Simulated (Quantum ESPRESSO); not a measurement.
## MgO (Periclase): electronic free energy of the static lattice less the lowest against volume, fitted and tested on a withheld row

The database entry behind the starting cell differs from later determinations by our own check (about 0.1 % long), so it need not match the best structure at ambient conditions.

System: MgO (Periclase), 1 Mg and 1 O in the cell, space group Fm-3m. From the study “MgO (Periclase): from strain to phonon shift”.

Method: DFT PBE, scalar-relativistic, plane waves, GBRV ultrasoft pseudopotentials (Quantum ESPRESSO 7.5). Settings shared by all rows: cutoff 55 Ry, 12×12×12 k-mesh, fixed occupations, SCF threshold 1.00e-12 Ry.

Each row is one run; the cell is scaled evenly and the fractional positions agree within 0.0002.

Computed values, one withheld (times on 4 MPI ranks of Intel Xeon Gold 6455B (Sapphire Rapids), shared host):

| volume (Å³/atom) | electronic free energy of the static lattice less the lowest (meV/atom) | time |
| --- | --- | --- |
| 9.0524 | 18.18 | 4.7 s |
| 9.3413 | 4.37 | 4.8 s |
| 9.6302 | 0.00 | 3.6 s |
| 9.9191 | ? | 5.1 s |
| 10.208 | 14.43 | 4.9 s |

What electronic free energy of the static lattice less the lowest should the row at volume = 9.9191 Å³/atom hold? Fit a suitable law to the other rows.

**Law.** Energy against volume follows the Birch–Murnaghan form, which is a polynomial in the Eulerian strain: second order (which fixes B′ at 4), a parabola in t = (V/9.6302)^(−2/3) − 1. In symbols, E = c0 + c1 t + c2 t², with electronic free energy of the static lattice less the lowest in meV/atom.

**Fit.** Least squares on 4 rows gives c0 = -0.0040815, c1 = 6.1775 and c2 = 10106.

| volume (Å³/atom) | t | computed | fit | computed − fit |
| --- | --- | --- | --- | --- |
| 9.0524 | 0.042112 | 18.18 | 18.178 | 0.002 |
| 9.3413 | 0.020513 | 4.37 | 4.375 | -0.005 |
| 9.6302 | 0 | 0.00 | -0.004 | 0.004 |
| 10.208 | -0.0381 | 14.43 | 14.431 | -0.001 |

The slope vanishes at t = -3.06e-4, so the minimum lies at V = 9.6302 × (1 + t)^(−3/2) = 9.635 Å³/atom. There B = V d²E/dV² = (4/9)(1 + t)² (d²E/dt²) / V = 149 GPa.

**Prediction.** At volume = 9.9191 Å³/atom, t = -0.019513, so the law predicts 3.723 meV/atom. The computed value is 3.74 meV/atom, 0.017 above the prediction. The row lies between fitted rows, so this is an interpolation.

[Hosts, paths, dates, database ids (printed as entryN), source tags and the programs' standing remarks are cut or masked in the printed files.]
